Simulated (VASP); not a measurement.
# NaCl: predicting the G₀W₀ gap and valence shift of a larger basis from two smaller runs

A G₀W₀ calculation sums over empty states, and its levels drift slowly as more are included. Since the cost rises steeply with the basis, it is useful to know beforehand what a larger run would change. For rock-salt NaCl, two runs are used here to predict a third and to estimate the complete-basis limit.

## Why the error goes as 1/N

The exchange part of the self-energy needs only occupied states. The slow part is correlation. For a state $j$, its terms with empty intermediate states $p$ are

$$\Sigma_j=-\sum_{p,s}\frac{|w^s_{jp}|^2}{\Omega_s+\varepsilon_p-\varepsilon_j},$$

where $\Omega_s$ are the excitation energies of the electron system and $w^s_{jp}$ the Coulomb matrix elements. Terms with occupied $p$ are dropped from the tail, because smooth occupied orbitals hardly couple at large wavenumber $G$.

If $\varepsilon_p-\varepsilon_j$ is neglected beside $\Omega_s$, closure over $p$ gives the static Coulomb hole, $\tfrac12[W-v](\mathbf r,\mathbf r)$. At large $G$, however, the intermediate electron and the excitation each carry about $\hbar^2G^2/2m_e$. The denominator doubles, and the static result must be halved.

The screened part of the interaction is $W-v=v\chi v$. In the static response $\chi$, the high empty states are taken as free-electron-like, so every excitation energy becomes $\hbar^2G^2/2m_e$. Closure then leaves the electron density $n$:

$$\chi_{\mathbf G\mathbf G'}\approx-\frac{4m_e}{\hbar^2G^2}\,n_{\mathbf G-\mathbf G'}.$$

Each factor $v=e^2/\varepsilon_0G^2$ adds two inverse powers, so $W-v$ falls as $G^{-6}$. Here $G'\approx G$ has been used in $v$, which requires $G$ to be large compared with the wavenumbers that make up the density. Summing over $\mathbf G'$ at one point restores $n(\mathbf r)$. The terms missing above a cutoff $G_c$ are therefore

$$\delta\Sigma_j=-\frac14\,\frac{4m_e}{\hbar^2}\left(\frac{e^2}{\varepsilon_0}\right)^2\langle n\rangle_j\,\frac{1}{2\pi^2}\int_{G_c}^{\infty}\frac{G^2\,dG}{G^6}
=-\frac{m_ee^4}{6\pi^2\hbar^2\varepsilon_0^2}\,\frac{\langle n\rangle_j}{G_c^3},$$

with $\langle n\rangle_j=\int|\psi_j|^2\,n\,d^3r$, the density that the state samples.

Free-electron counting in a cell of volume $V$ gives the number of bands up to $E_c=\hbar^2G_c^2/2m_e$:

$$N=\frac{V}{(2\pi)^3}\,\frac{4\pi}{3}G_c^3=\frac{V}{6\pi^2}\left(\frac{2m_eE_c}{\hbar^2}\right)^{3/2}.$$

Hence $G_c^{-3}\propto E_c^{-3/2}\propto 1/N$, provided that bands and screening cutoff rise together. With $E_h$ the Hartree energy,

$$\delta\Sigma_j=-\frac{B_j}{N},\qquad B_j=\frac{4E_h}{9\pi^2}\,V\langle n\rangle_j.$$

The quasiparticle shift contains this term multiplied by a renormalization factor, taken as independent of $N$. That changes the coefficient but not the law. Because the missing terms are negative, a finite basis leaves each level too high:

$$\Delta_v(N)=\Delta_{v,\infty}+\frac{b_v}{N},\qquad E_g(N)=E_{g,\infty}+\frac{b}{N}.$$

The gap coefficient $b$ is the conduction coefficient minus the valence one. If the renormalization factors of the two edges are equal, it vanishes only when both edges sample the same density.

## The two runs

| quantity | symbol | value | unit | origin |
| --- | --- | --- | --- | --- |
| k-point mesh of the calculation | $\mathbf{k}$ | 4×4×4 | – | setting of the run |
| band edges on the mesh: valence top, conduction bottom (fractional k); the true edges may lie off the mesh | $\mathbf{k}_v, \mathbf{k}_c$ | (0, 0, 0), (0, 0, 0) | – | computed [1] |
| Kohn-Sham gap on the mesh | $E_g^{KS}$ | 4.702 | eV | computed [1] |
| bands, run 1 | $N_1$ | 104 | – | setting of the run |
| screening cutoff, run 1 | $E^\chi_1$ | 100 | eV | setting of the run |
| quasiparticle gap on the mesh, run 1 | $E_{g,1}$ | 7.699 | eV | computed [1] |
| shift of the valence top, run 1 | $\Delta_{v,1}$ | −1.640 | eV | computed [1] |
| bands, run 2 | $N_2$ | 208 | – | setting of the run |
| screening cutoff, run 2 | $E^\chi_2$ | 160 | eV | setting of the run |
| quasiparticle gap on the mesh, run 2 | $E_{g,2}$ | 7.854 | eV | computed [1] |
| shift of the valence top, run 2 | $\Delta_{v,2}$ | −1.869 | eV | computed [1] |
| bands, run 3 | $N_3$ | 380 | – | setting of the run |
| screening cutoff, run 3 | $E^\chi_3$ | 240 | eV | setting of the run |

[1] Computed: VASP 6.6.1, plane waves and PAW, G0W0 on LDA.

Both band edges lie at the zone centre. The cutoffs suit the law: raising $E^\chi$ from 100 to 160 eV should multiply $N$ by about 2.0, and going on to 240 eV by about another 1.8. The chosen band numbers follow these ratios closely.

The variable $1/N$ changes between the runs by

$$\delta x=\frac1{N_1}-\frac1{N_2}=\frac1{104}-\frac1{208}=0.004808.$$

For the gap, the coefficient and limit are

$$b=\frac{E_{g,1}-E_{g,2}}{\delta x}=\frac{7.699-7.854}{0.004808}\ \text{eV}=-32.2\ \text{eV},$$

$$E_{g,\infty}=E_{g,2}-\frac{b}{N_2}=7.854\ \text{eV}+\frac{32.2}{208}\ \text{eV}=8.009\ \text{eV}.$$

For the valence top they are

$$b_v=\frac{\Delta_{v,1}-\Delta_{v,2}}{\delta x}=\frac{-1.640+1.869}{0.004808}\ \text{eV}=47.6\ \text{eV},$$

$$\Delta_{v,\infty}=\Delta_{v,2}-\frac{b_v}{N_2}=-1.869\ \text{eV}-\frac{47.6}{208}\ \text{eV}=-2.10\ \text{eV}.$$

The share of the valence drift left in the gap is

$$\left|\frac{b}{b_v}\right|=\frac{32.2}{47.6}=0.68.$$

The conduction coefficient is the sum $b+b_v\approx15$ eV. It has the same sign as the valence coefficient but is smaller, as expected: the valence top is made of compact chlorine $p$ orbitals in a dense region, while the conduction bottom is spread out. The size is also reasonable. The derived prefactor is roughly 1 eV per electron in $V\langle n\rangle_j$, so $b_v$ implies a sampled density two to three times the cell average of the sixteen electrons treated in the runs, which include the outer core shell of sodium.

## The third run

With $N_3=380$, the law gives

$$E_{g,3}=E_{g,\infty}+\frac{b}{N_3}=8.009\ \text{eV}-\frac{32.2}{380}\ \text{eV}=7.924\ \text{eV},$$

$$\delta=E_{g,3}-E_{g,2}=7.924\ \text{eV}-7.854\ \text{eV}=0.070\ \text{eV},$$

$$\Delta_{v,3}=\Delta_{v,\infty}+\frac{b_v}{N_3}=-2.10\ \text{eV}+\frac{47.6}{380}\ \text{eV}=-1.97\ \text{eV}.$$

| step | symbol | value | unit |
| --- | --- | --- | --- |
| change of the variable between the runs | $\delta x$ | 0.004808 | – |
| coefficient for the gap | $b$ | −32.2 | eV |
| limit of the gap | $E_{g,\infty}$ | 8.009 | eV |
| coefficient for the valence edge | $b_v$ | 47.6 | eV |
| limit of the valence shift | $\Delta_{v,\infty}$ | −2.10 | eV |
| predicted gap of run 3 | $E_{g,3}$ | 7.924 | eV |
| predicted valence shift of run 3 | $\Delta_{v,3}$ | −1.97 | eV |
| predicted change from run 2 | $\delta$ | 0.070 | eV |
| share of the valence edge's drift that is left in the gap | $∣b/b_v∣$ | 0.68 | – |

## How far the law can be trusted

Two points fix two constants and leave nothing to test the exponent. If the error went as $N^{-p}$, the next change divided by the one already seen would be

$$\frac{N_2^{-p}-N_3^{-p}}{N_1^{-p}-N_2^{-p}}.$$

This ratio is about 0.45 for $p=1$, 0.56 for $p=2/3$ and 0.36 for $p=4/3$. Over that range the predicted gap change runs from about 0.06 to 0.09 eV, and the downward move of the valence top from about 0.08 to 0.13 eV.

Two effects pull in opposite directions:

- **Cutoffs still too low for the tail.** At smaller $G$ the screened part rises less steeply than $G^{-6}$ towards low $G$, because screening cannot remove more than the bare interaction. The first two runs may then give too small a coefficient, and the third run would move further than predicted. The sign is argued from the derivation.
- **Limits of the PAW description.** The projectors and partial waves may represent rapidly oscillating high states incompletely. This would cut the tail short and make the third run move less. Its size here is conjecture.

Neither effect is known well enough to justify a correction, so the worked values stand. The error bars are about twice as wide as the exponent range alone, to allow for plane waves entering in discrete shells.

## Committed values

For run 3, with the same k-point mesh and other settings:

- **Quasiparticle gap:** $7.924\pm0.03$ eV
- **Change from run 2:** $+0.070\pm0.03$ eV
- **Shift of the valence top:** $-1.97\pm0.05$ eV

For the complete basis, the law gives a gap of 8.009 eV, with an uncertainty of about 0.1 eV because the extrapolation is longer. This is the basis limit of G₀W₀ on LDA with this mesh and these PAW potentials, not a prediction of the measured gap.

## All three bars failed

| quantity | model | reference value | unit | model less reference |
| --- | --- | --- | --- | --- |
| gap, against run 3 | 7.924 | 7.961 (a) | eV | −0.037 |
| change from run 2 | 0.070 | 0.11 (a) | eV | −0.0400 |
| valence shift of run 3 | −1.97 | −2.03 (a) | eV | +0.060 |

(a) Full calculation, as in [1].

Run 3 lies outside every committed error bar, though not by much. The first two rows are one miss, since the gap of run 2 was already known; their small difference is rounding. Both the gap and the valence top moved further than predicted.

The main cause is that the smaller run lies short of the asymptotic range. The derivation required $G_c$ to be large compared with the wavenumbers that make up the density. That condition was stated but never checked. At 100 eV, $G_c$ is only about 5 Å⁻¹, while the compact chlorine $p$ shell varies over a fraction of an ångström. The agreement between band numbers and cutoffs tested the counting of states, not this condition.

The earlier text named this effect with the right sign, but set it against a conjectured PAW error of opposite sign and made no correction. A PAW error of that kind cannot explain the miss, though it may have reduced it.

The exponent range behind the bars was also too narrow. Both quantities moved by about 0.7 of their previous change, against 0.45 for the $1/N$ law. A single power would need $p\approx1/3$, which describes a coefficient still growing and is not a new law.

One result did hold: about two thirds of the valence drift is again left in the gap. The partial cancellation between the edges is therefore steadier than the extrapolation itself.

## What remains of the limit

The complete-basis gap of 8.009 eV is probably too low. The same law drawn through runs 2 and 3 gives a coefficient about half as large again and a limit near 8.1 eV, which already uses up most of the stated uncertainty of 0.1 eV. If the coefficient is still growing, the limit lies higher. A further run, with bands and cutoff raised together, would have to show that the coefficient has settled; raising only one can produce a false plateau.

Starting structures of one or more of these runs came from the Crystallography Open Database.

A neighbouring quantity is the drift of the deeper chlorine $3s$ band. These orbitals sample a denser region than the valence top, so the law predicts a larger coefficient once the different renormalization factors are divided out. This would test the proportionality to sampled density, which the present comparison leaves almost untouched.

Wall times in the study that this comes from, which may hold more runs than are used here (VASP, NaCl, 2 atoms), all on 4 MPI ranks of AMD EPYC 7R43 (Zen 3), shared host:

| run | level | k-mesh | cutoff | bands | screening cutoff | runs | wall time |
| --- | --- | --- | --- | --- | --- | --- | --- |
| SCF and bands | LDA | 6×6×6 to 10×10×10 | 350 eV to 500 eV | – | – | 4 | 11 to 24 s each |
| SCF and bands | PBE | 6×6×6 | 350 eV | – | – | 1 | 9.8 s |
| SCF and bands | r2SCAN | 6×6×6 | 350 eV | – | – | 1 | 44 s |
| cell relaxation | LDA | 6×6×6 | 450 eV | – | – | 2 | 3.8 to 11 s each |
| SCF | LDA | 4×4×4 to 6×6×6 | 350 eV to 400 eV | – | – | 4 | 2 to 4 s each |
| SCF and bands | HSE06 | 5×5×5 | 350 eV | – | – | 1 | 5.8 min |
| SCF and bands | PBE0 | 5×5×5 | 350 eV | – | – | 1 | 5.7 min |
| SCF and bands | – | 5×5×5 | 350 eV | – | – | 1 | 7.3 min |
| empty bands | LDA | 4×4×4 | 400 eV | – | – | 3 | 6.8 to 9.8 s each |
| G0W0 | LDA | 4×4×4 | 400 eV | 104 to 380 | 100 eV to 240 eV | 3 | 28 s to 3.5 min each |

Each time is that of one step. Some steps read the files of earlier runs, which need not all be listed here.
